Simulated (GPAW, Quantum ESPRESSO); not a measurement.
Two runs for the S K edge of atom 1 in Na2S (Fm-3m). Run A: Quantum ESPRESSO XSpectra, LDA, full core hole (charged cell), 12-atom cell with 6.5 Å between holes, 4×4×4 k points, dipole transitions, Lorentzian half width 0.4 eV. Run B differs in one choice.

Energy from the lowest empty level; intensity scaled to a mean of 1 over the first 20 eV:

```csv
E (eV),A,B
-2.0,0.04,0.03
-1.5,0.05,0.04
-1.0,0.06,0.04
-0.5,0.07,0.06
0.0,0.10,0.08
0.5,0.17,0.15
1.0,0.28,0.27
1.5,0.46,0.45
2.0,0.80,0.89
2.5,0.87,0.91
3.0,0.94,0.95
3.5,1.25,1.30
4.0,1.65,1.71
4.5,1.86,1.87
5.0,1.70,1.68
5.5,1.24,1.25
6.0,0.75,0.87
6.5,0.57,0.72
7.0,0.64,0.71
7.5,0.60,0.72
8.0,0.65,0.78
8.5,0.79,0.87
9.0,0.83,0.98
9.5,1.08,1.15
10.0,1.68,1.32
10.5,1.62,1.37
11.0,1.55,1.32
11.5,1.27,1.22
12.0,1.00,1.14
12.5,1.02,1.09
13.0,1.00,1.06
13.5,0.89,1.06
14.0,0.95,1.09
14.5,1.42,1.12
15.0,1.52,1.11
15.5,1.13,1.06
16.0,0.75,1.01
16.5,0.89,0.98
17.0,0.97,0.96
17.5,0.99,0.94
18.0,0.87,0.92
18.5,0.71,0.91
19.0,0.95,0.91
19.5,1.25,0.89
20.0,0.93,0.87
20.5,0.78,0.84
21.0,0.76,0.81
21.5,0.69,0.78
22.0,0.71,0.76
22.5,0.67,0.73
23.0,0.58,0.71
23.5,0.57,0.70
24.0,0.44,0.69
24.5,0.46,0.68
25.0,0.42,0.69
25.5,0.38,0.70
26.0,0.39,0.72
26.5,0.44,0.76
27.0,0.72,0.80
27.5,1.18,0.84
28.0,1.05,0.87
28.5,0.83,0.90
29.0,0.88,0.93
29.5,1.00,0.96
30.0,1.30,0.98
30.5,1.38,1.00
31.0,1.24,1.00
31.5,1.01,1.00
32.0,0.87,0.99
```

The database entry behind the starting cell differs from later determinations by our own check (about 0.15 % long), so it need not match the best structure at ambient conditions.

What was changed?
a) the radius of the reconstruction
b) the plane-wave cutoff
c) the broadening
d) the k mesh of the spectrum

(c): run B changes the broadening from Lorentzian half width 0.4 eV to Lorentzian half width 0.3 eV up to 4 eV, rising linearly to 2.5 eV at 25 eV. The scaled spectrum changes by 15 % r.m.s. The highest intensity below 16 eV goes from 4.7 eV (1.91) to 4.5 eV (1.89). Other settings could leave a like mark; this is the one that was changed.

Wall times in the study that this comes from, which may hold more runs than are used here (LDA, Na2S, cutoff 62 Ry), on shared hosts:

| program | run | atoms | k-mesh | core hole | hardware | wall time |
| --- | --- | --- | --- | --- | --- | --- |
| Quantum ESPRESSO's pw.x | SCF | 3 | 7×7×7 | – | 4 MPI ranks of Arm Neoverse V1 | 6.2 s |
| Quantum ESPRESSO's pw.x | SCF | 12 | 3×3×3 | FCH | 4 MPI ranks of Arm Neoverse V1 | 19 s |
| Quantum ESPRESSO's xspectra.x | absorption spectrum | 12 | 4×4×4 | FCH | 4 MPI ranks of Arm Neoverse V1 | 3.7 min |
| Quantum ESPRESSO's xspectra.x | a stored spectrum broadened anew | 12 | 4×4×4 | FCH | 1 thread of Arm Neoverse V1 | 1.7 s |

Each time is that of one step. Some steps read the files of earlier runs, which need not all be listed here.

[Banner, clock and machine lines of the logs are left out without a mark of their own.]

[Logs are printed without paths, hosts, clocks, repeated set-up lines and the standing remarks that a program may print on its own settings, such as how far it seeks lower states.]

[Hosts, paths, dates, database ids (printed as entryN), source tags and the programs' standing remarks are cut or masked in the printed files.]

[Lists of maxima count a maximum above −3 eV only where it reaches 4 % of the highest in the window and stands out from its surroundings by 2 % of it (1.5 % where it reaches 55 %); shoulders and weaker maxima are passed over, and of the rest the first, up to two pre-edge ones and the few strongest are named.]

[This study's Quantum ESPRESSO runs used version 7.5.]
